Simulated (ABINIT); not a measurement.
# AlP (F-43m): how ε∞ follows the gap

The empty bands of AlP (F-43m) are shifted up rigidly by Δ, and ε∞ is computed for each shift.

Cell: a, b, c = 3.854, 3.854, 3.854 Å (primitive vectors), 2 atoms.

Method: ABINIT 10.8.3, LDA, independent particles, k-mesh 10×10×10, Lorentzian half width 0.04 eV.

Launch of the response step: `optic optic.abi`. The series took 37 s in all, its band step included, on 4 threads of Intel(R) Xeon(R) Processor @ 2.70GHz, with other jobs on the host.

```
Δ (eV)     ε∞
  0.00  9.160
  0.40  8.534
  0.80  8.001
  1.20  7.541
  1.60  7.139
  2.00      ?
```

With one effective transition at E₀ and fixed dipole strength, ε∞ − 1 = A/(E₀ + Δ), so 1/(ε∞ − 1) is linear in Δ.

Working, on the rows shown:

| x = Δ (eV) | y = 1/(ε∞ − 1) |
| --- | --- |
| 0 | 0.122549 |
| 0.4 | 0.132732 |
| 0.8 | 0.142837 |
| 1.2 | 0.152882 |
| 1.6 | 0.162893 |

Means: x̄ = 0.8, ȳ = 0.14278. Σ(x − x̄)(y − ȳ) = 0.04034, Σ(x − x̄)² = 1.6. Slope = 0.04034 / 1.6 = 0.02521; intercept = ȳ − slope · x̄ = 0.12261. Turned back into ε∞, the line misses the rows shown by at most 0.0041.

What does the fit predict for the withheld row, and how well does it do?

At x = 2 the line gives y = 0.17303, that is 6.779. The run gave 6.785, so the extrapolation is off by 0.0057, 0.2 % of the range in the table.

Refitted with all rows, the slope is 0.02515 and the intercept 0.12264. These give E₀ = intercept/slope = 4.9 eV, far above the least direct gap of 3.13 eV: most of the screening comes from transitions well over the edge. Over the first step ε∞ falls by 17 % per eV. The cell comes from an older database entry, whose edges can be off by a per cent or so. Excitons are left out and so are local fields; LDA gaps are as a rule too small. The values come from a sum over the points of one k-mesh and carry its error, which grows as the direct gap shrinks.

[Logs are printed without paths, hosts, clocks, repeated set-up lines and the standing remarks that a program may print on its own settings, such as how far it seeks lower states.]
